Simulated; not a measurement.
**Formation energy and levels of the substitutional impurity Ca_La in LaVO4 (I4_1/amd)**

Wanted: the transition levels of a substitutional impurity in LaVO4 (I4_1/amd), from a cell of 24 host atoms with 1 La taken out and 1 Ca put in.

Method: place-levels on LDA runs: charge-transition levels and formation energies with image-charge correction and potential alignment at the atomic sites; PAW set soft_1.

## 1. The structure

The cell holds 24 atoms: 3 La, 1 Ca, 4 V and 16 O. Cell: a = 7.354 Å, b = 7.354 Å, c = 6.443 Å, α = 90.0°, β = 90.0°, γ = 90.0°. It derives from LaVO4 (space group I4_1/amd). Nearest the centre at fractional (0.500, 0.500, 0.500): Ca2 at 0.00 Å, O12 at 2.43 Å, O20 at 2.43 Å, O13 at 2.43 Å, O22 at 2.43 Å, O23 at 2.51 Å, O10 at 2.51 Å, O16 at 2.51 Å.

Screening for the image-charge correction: ε∞ = (3.93, 3.93, 4.89), ε0 = (10.92, 10.92, 15.62), from a response run on this crystal (DFPT, PBEsol) at that run's own cell.

The cell's shortest repeat is 6.4 Å.

## 2. The runs of each charge state

A transition level is the Fermi level at which two charge states cost the same, so each charge needs its own total energy, at its own relaxed structure.

Each atom starts 0.03 Å or so off its site in a random direction: a symmetric start keeps its symmetry, and would miss off-centre moves and Jahn–Teller distortions. Forces are taken at one point at (¼, ¼, ¼). The cell holds 1 electron more than the neutral one, with a uniform background that keeps it neutral on the whole.

The sampling was tested on the host first: at the k-points planned (1x1x1 shifted 0.25 0.25 0.25) its energy lies 0.000 eV an atom from the dense-mesh value, under the bound of 0.02 eV set for this test; that bounds the host's error, not the defect's.

One of the inputs; charge, spin and start change from state to state.

qm1.relax/input.yaml

```yaml
crystal:
  lattice:
    - [7.3538425, 0.0, 0.0]
    - [0.0, 7.3538425, 0.0]
    - [0.0, 0.0, 6.44333758]
  atoms:
    - { symbol: La, position: [0.0, 0.0, 0.0] }
    - { symbol: Ca, position: [0.5, 0.5, 0.5] }
    - { symbol: La, position: [0.0, 0.5, 0.25] }
    - { symbol: La, position: [0.5, 0.0, 0.75] }
    - { symbol: V, position: [0.0, 0.5, 0.75] }
    - { symbol: V, position: [0.5, 0.0, 0.25] }
    - { symbol: V, position: [0.0, 0.0, 0.5] }
    - { symbol: V, position: [0.5, 0.5, 0.0] }
    - { symbol: O, position: [0.0, 0.17800655, 0.3318451] }
    - { symbol: O, position: [0.5, 0.67800655, 0.8318451] }
    - { symbol: O, position: [0.32199345, 0.0, 0.0818451] }
    - { symbol: O, position: [0.82199345, 0.5, 0.5818451] }
    - { symbol: O, position: [0.17800655, 0.5, 0.5818451] }
    - { symbol: O, position: [0.67800655, 0.0, 0.0818451] }
    - { symbol: O, position: [0.0, 0.82199345, 0.3318451] }
    - { symbol: O, position: [0.5, 0.32199345, 0.8318451] }
    - { symbol: O, position: [0.17800655, 0.0, 0.6681549] }
    - { symbol: O, position: [0.67800655, 0.5, 0.1681549] }
    - { symbol: O, position: [0.0, 0.32199345, 0.9181549] }
    - { symbol: O, position: [0.5, 0.82199345, 0.4181549] }
    - { symbol: O, position: [0.0, 0.67800655, 0.9181549] }
    - { symbol: O, position: [0.5, 0.17800655, 0.4181549] }
    - { symbol: O, position: [0.32199345, 0.5, 0.1681549] }
    - { symbol: O, position: [0.82199345, 0.0, 0.6681549] }
  host:
    repeats: [1, 1, 1]
    atoms:
      - { symbol: La, position: [0.0, 0.0, 0.0] }
      - { symbol: La, position: [0.5, 0.5, 0.5] }
      # ... 22 more atoms of the perfect host
total_charge: -1
basis:
  ecutwfc: 420
  xc_grid: 2
hamiltonian:
  xc: lda
  pseudopotentials: { kind: paw, paw: { folder: soft_1 }, xc_functional: pbe }
kpoints:
  mp_grid: { grid: [1, 1, 1], shift: [0.25, 0.25, 0.25] }
scf:
  occupations: { method: fixed }
  max_iter: 80
output:
  forces: true
  charged_corrections:
    epsilon: [3.93, 3.93, 4.89]
    static_epsilon: [10.92, 10.92, 15.62]
    defect_position: [0.5, 0.5, 0.5]
relax:
  f_tol: 0.02
  max_steps: 80
  random_displacement: { amplitude: 0.03, seed: 3725 }
checkpoint:
  write: "../qm1.relax.run"
  compress: false
  write_wavefunctions: true
  write_every: 100000
```

Launch:

```console
> dft run input.yaml --threads 8 --pin off --max-ram 15073MiB --backend cpu --events-out ev --progress --plain --runs-dir out
```

The relaxed structure is kept and the sampling changed to a 2×2×2 shifted mesh.

The run of this state that the levels use, under LDA:

qm1.point/input.yaml

```yaml
crystal:
  checkpoint: "../qm1.relax.run"
  host: checkpoint
total_charge: -1
basis:
  ecutwfc: 420
  xc_grid: 2
hamiltonian:
  xc: lda
  pseudopotentials: { kind: paw, paw: { folder: soft_1 }, xc_functional: pbe }
kpoints:
  mp_grid: { grid: [2, 2, 2], shift: [0.5, 0.5, 0.5] }
scf:
  occupations: { method: fermi_dirac, width: 0.01 }
  max_iter: 80
output:
  forces: true
  eigenvalues: true
  charged_corrections:
    epsilon: [3.93, 3.93, 4.89]
    static_epsilon: [10.92, 10.92, 15.62]
    defect_position: [0.5, 0.5, 0.5]
  eigenstates: { localisation: true }
  populations: true
  band_densities: [{ bands: [v1, v1] }, { bands: [c1, c1] }]
  write_density: true
  write_potential: true
  volumetric_format: npy
  elf: true
checkpoint:
  write: "../qm1.point.run"
  compress: false
  write_wavefunctions: false
  write_every: 100000
```

Relaxations under LDA at one point at (¼, ¼, ¼); times on 8 threads of Arm Neoverse V2, shared host:

| charge | moment (μB) | occupations | outcome | steps | largest displacement against the far atoms (Å) | time |
| --- | --- | --- | --- | --- | --- | --- |
| −1 | 0 | fixed | converged | 7 | 0.03 | 6.8 s |
| 0 | 1 | fixed | converged | 6 | 0.05 | 14 s |

Single points under LDA at a 2×2×2 shifted mesh; times on 8 threads of Arm Neoverse V2, shared host:

| charge | moment (μB) | occupations | outcome | time |
| --- | --- | --- | --- | --- |
| −1 | 0 | fermi-dirac | converged | 5.7 s |
| 0 | 1 | fermi-dirac | converged | 16 s |

Distances (Å) from Ca2 to the nearest atoms after relaxation with LDA:

| charge | moment (μB) | 1. | 2. | 3. | 4. | 5. | 6. |
| --- | --- | --- | --- | --- | --- | --- | --- |
| −1 | 0 | O 2.42 | O 2.42 | O 2.42 | O 2.42 | O 2.52 | O 2.52 |
| 0 | 1 | O 2.41 | O 2.42 | O 2.42 | O 2.42 | O 2.52 | O 2.53 |

## 3. place-levels, LDA, a 2×2×2 shifted mesh

A charged cell interacts with its images and the background, and its potential has another zero than the host's. place-levels removes the first by a point-charge model, screened by the static dielectric constant since the ions have relaxed around the charge, and the second by comparing potentials at atoms far from the defect.

The host is a run of the defect-free crystal in the same cutoffs, grids and k-points, so that basis and sampling errors cancel in part in the differences. Its band edges come from a run of the primitive cell that searches the zone for them. Chemical potentials are energies per atom of La (dhcp) and Ca (fcc), run with the same functional and cutoff.

levels.point.yaml

```yaml
host:
  run: host.point.run
  levels_from: { run: edges.point.run }
states: [qm1.point.run, q0_M1.point.run]
geometry_from:
  qm1.point.run: qm1.relax.run
  q0_M1.point.run: q0_M1.relax.run
  host.point.run: host.relax.run
chemical_potentials:
  La:
    energy: -6076.316538
    dataset: "<sha256 of the dataset>"
  Ca:
    energy: -1772.604251
    dataset: <sha256 of the dataset>
epsilon: [3.93, 3.93, 4.89]
static_epsilon: [10.92, 10.92, 15.62]
vertical:
  - { from: qm1.point.run, to: qm1.point_neutral.run }
```

Launch:

```console
> dft place-levels levels.point.yaml -- --threads 8 --pin off --max-ram 15073MiB
```

Numbers of over 12 decimals in the logs are rounded to 6 here.

Log:

```text
[... repeated set-up lines and file paths are left out, and long positions are rounded to six places ...]
(0/-1) 0.157 eV above the valence edge, 2.865 eV under the conduction edge
formation energy of charge 0: +4.439 eV with the Fermi level at the valence edge
formation energy of charge -1: +4.596 eV with the Fermi level at the valence edge
vertical -1 to 0: no energy, since no alignment is typed
  the change from vertical[0].from (qm1.point.run) to vertical[0].to (qm1.point_neutral.run): by its potential at epsilon [3.93, 3.93, 4.89] it stands at 0.500 0.500 0.999, with an rms radius of about 3.2 Å (1.9 1.9 1.8 Å across the planes of the cell's [...]
  edges by lda of host.levels_from (edges.point.run), its mesh sampled to repeats of 36.70 Å (the valence edge +0.168 eV and the conduction edge -0.397 eV from those of the host's own run), gap 3.022 eV; the host is sampled to repeats of 19.55 Å
  the defect's cells are sampled to repeats of 19.55 Å, like sampling
  charge 0: +0.000 eV for its dipole among its images, +0.000 omitted
  states[1] (q0_M1.point.run): levels filled in part (TS 0.002 eV): its energy is of no whole electron's
  charge -1: -40350.1626 eV with its correction of +0.800 eV, at epsilon [10.92, 10.92, 15.62], aligned at sites: -0.5717 eV, mean over 15 atomic sites at or beyond 3.22 Å from the defect at [0.5000, 0.5000, 0.5000], with +0.000000 for the charge's moments [...]
  of states[1] (q0_M1.point.run): its alignment with the host at atomic sites is doubtful: the mean over the far sites moves by -0.0827 eV from their farther parts to their nearer, more than 0.05 eV. [...]
  of states[0] (qm1.point.run): it parts from the run at its places by a charge that spreads by about 1.8 Å along one vector (1.1 Å or more is wide), by its potential at epsilon [3.93, 3.93, 4.89], taken for that of held ions (one typed too small widens it), [...]
  of vertical[0].from (qm1.point.run): its displacements don't fall off away from the defect: farther atoms stand 0.016 Å off the host's places. [...]
  vertical[0].to (qm1.point_neutral.run): levels filled in part (TS 0.002 eV): its energy is of no whole electron's
  of vertical[0].to (qm1.point_neutral.run): its displacements don't fall off away from the defect: farther atoms stand 0.016 Å off the host's places. [...]
```

It took 0.16 s on 8 threads of Arm Neoverse V2, shared host.

Under LDA the gap is 3.02 eV, (0/−1) 0.16 eV.

Levels between the charges placed, in eV above the valence top:

|  | gap (eV) | (0/−1) |
| --- | --- | --- |
| LDA | 3.02 | 0.16 |

Corrections by state:

| charge | moment (μB) | image terms and alignment (eV) | band filling (eV) | ε used | over the lowest of its charge, as the program ranks them, band filling apart (eV) |
| --- | --- | --- | --- | --- | --- |
| 0 | 1.0 | 0.000 | - | - | 0.000 |
| −1 | 0.0 | 0.800 | - | principal values (10.92, 10.92, 15.62) | 0.000 |

The charged structures listed were also run neutral, and place-levels reads from each pair, by the potential or the spins, how wide the charge is by which they differ; that can be the carrier of either run.

| charge | rms radius (Å) | spread where it is widest against the cell (Å) | wide from (Å) | reading |
| --- | --- | --- | --- | --- |
| −1 | 3.2 | 1.76 | 1.12 | wide |

The neutral runs of these pairs need not share the spin of the lowest neutral state, and very wide values only mean spread over the cell.

From the program's caveats on the states, each cut to its opening words:

- charge 0 (1 μB): its alignment with the host at atomic sites is doubtful: the mean over the far sites moves by -0.0827 eV from their farther parts to their nearer, more than [...]
- charge 0 (1 μB): its displacements don't fall off away from the defect: farther atoms stand 0.017 Å off the host's places
- charge 0 (1 μB): flagged: seeded moment not kept
- charge −1: it parts from the run at its places by a charge that spreads by about 1.8 Å along one vector (1.1 Å or more is wide), by its potential at epsilon [3.93, 3.93, [...]
- charge −1: its alignment with the host at atomic sites is doubtful: the mean over the far sites moves by -0.2889 eV from their farther parts to their nearer, more than [...]
- charge −1: its displacements don't fall off away from the defect: farther atoms stand 0.016 Å off the host's places

Chemical potentials of the elements' reference phases, run alike. Formation energies (elemental references), with the Fermi level at the valence top and at the conduction bottom (gap 3.02 eV):

| charge | at valence top (eV) | at conduction bottom (eV) | correction included (eV) |
| --- | --- | --- | --- |
| 0 | 4.44 | 4.44 | 0.00 |
| −1 | 4.60 | 1.57 | 0.80 |

| Fermi level (eV) | lowest formation energy (eV) |
| --- | --- |
| 0.00 | 4.44 |
| 0.27 | 4.32 |
| 0.55 | 4.05 |
| 0.82 | 3.77 |
| 1.10 | 3.50 |
| 1.37 | 3.22 |
| 1.65 | 2.95 |
| 1.92 | 2.67 |
| 2.20 | 2.40 |
| 2.47 | 2.12 |
| 2.75 | 1.85 |
| 3.02 | 1.57 |

## 4. The same at the relaxations' own k-points

The relaxations' own energies give the levels at their sampling, for comparison.

levels.relax_mesh.yaml

```yaml
host:
  run: host.relax.run
  levels_from: { run: edges.relax.run }
states: [qm1.relax.run, q0_M1.relax.run]
chemical_potentials:
  La:
    energy: -6076.316538
    dataset: "<sha256 of the dataset>"
  Ca:
    energy: -1772.604251
    dataset: <sha256 of the dataset>
```

Launch:

```console
> dft place-levels levels.relax_mesh.yaml -- --threads 8 --pin off --max-ram 15073MiB
```

Log:

```text
(0/-1) 0.159 eV above the valence edge, 2.863 eV under the conduction edge
formation energy of charge 0: +4.437 eV with the Fermi level at the valence edge
formation energy of charge -1: +4.596 eV with the Fermi level at the valence edge
  edges by lda of host.levels_from (edges.relax.run), its mesh sampled to repeats of 36.70 Å (the valence edge +0.168 eV and the conduction edge -0.399 eV from those of the host's own run), gap 3.022 eV; the host is sampled to repeats of 9.78 Å
[... the lines on each state left out ...]
```

Run time: 0.08 s. Hardware: 8 threads.

Levels between neighbouring charges, in eV above the valence top:

|  | gap (eV) | (0/−1) |
| --- | --- | --- |
| one point at (¼, ¼, ¼) | 3.02 | 0.16 |
| a 2×2×2 shifted mesh | 3.02 | 0.16 |

Going from one point at (¼, ¼, ¼) to a 2×2×2 shifted mesh moves the levels that carry no band-filling term by up to 0.00 eV and formation energies against the elements by up to 0.00 eV.

## 5. Placing the levels, LDA, threads 1

The energy is taken again at a 2×2×2 shifted mesh, on the same structure.

qm1.s0/input.yaml, as its differences from qm1.point/input.yaml of step 2:

```diff
@@ -22,11 +22,4 @@
     defect_position: [0.5, 0.5, 0.5]
-  eigenstates: { localisation: true }
-  populations: true
-  band_densities: [{ bands: [v1, v1] }, { bands: [c1, c1] }]
-  write_density: true
-  write_potential: true
-  volumetric_format: npy
-  elf: true
 checkpoint:
-  write: "../qm1.point.run"
+  write: "../qm1.s0.run"
   compress: false
```

The job ended after 33 s (1 thread; peak memory 0.62 GiB).

levels.s0.yaml

```yaml
host:
  run: host.s0.run
  levels_from: { run: edges.s0.run }
states: [qm1.s0.run, q0_M1.s0.run]
geometry_from:
  qm1.s0.run: qm1.relax.run
  q0_M1.s0.run: q0_M1.relax.run
  host.s0.run: host.relax.run
```

Launch:

```console
> dft place-levels levels.s0.yaml -- --threads 1 --pin off --max-ram 15073MiB
```

Log:

```text
(0/-1) 0.157 eV above the valence edge, 2.865 eV under the conduction edge
  edges by lda of host.levels_from (edges.s0.run), its mesh sampled to repeats of 36.70 Å (the valence edge +0.168 eV and the conduction edge -0.397 eV from those of the host's own run), gap 3.022 eV; the host is sampled to repeats of 19.55 Å
[... the lines on each state left out ...]
```

Run time: 0.12 s. Hardware: 1 thread.

Under LDA the gap is 3.02 eV, (0/−1) 0.16 eV.

## 6. Placing the levels, LDA, threads 2

qm1.s1/input.yaml, as its differences from qm1.s0/input.yaml of step 5:

```diff
@@ -23,3 +23,3 @@
 checkpoint:
-  write: "../qm1.s0.run"
+  write: "../qm1.s1.run"
   compress: false
```

The job ended after 17 s (2 threads; peak memory 0.76 GiB; 34 s of CPU time).

levels.s1.yaml

```yaml
host:
  run: host.s1.run
  levels_from: { run: edges.s1.run }
states: [qm1.s1.run, q0_M1.s1.run]
geometry_from:
  qm1.s1.run: qm1.relax.run
  q0_M1.s1.run: q0_M1.relax.run
  host.s1.run: host.relax.run
```

Launch:

```console
> dft place-levels levels.s1.yaml -- --threads 2 --pin off --max-ram 15073MiB
```

Log:

```text
(0/-1) 0.157 eV above the valence edge, 2.865 eV under the conduction edge
[...]
[... the lines on each state left out ...]
```

It took 0.12 s on 2 threads.

Under LDA the gap is 3.02 eV, (0/−1) 0.16 eV; the stage before (LDA) gave a gap of 3.02 eV and levels within 0.00 eV of these.

(Continued in part 2 of 2.)

[Logs are printed without paths, hosts, clocks, repeated set-up lines and the standing remarks that a program may print on its own settings, such as how far it seeks lower states.]

[Hosts, paths, dates, database ids (printed as entryN), source tags and the programs' standing remarks are cut or masked in the printed files.]

[Where a table of states has a column of steps, it counts the stored structures, which are thinned; the runs took as many ionic steps or more.]

[A defect's name tells the site on which it was built; relaxed atoms can leave that site.]

[For some hosts the program warned that the k-mesh of the response run may be too coarse for force constants and the static dielectric constant; such warnings are not shown here.]
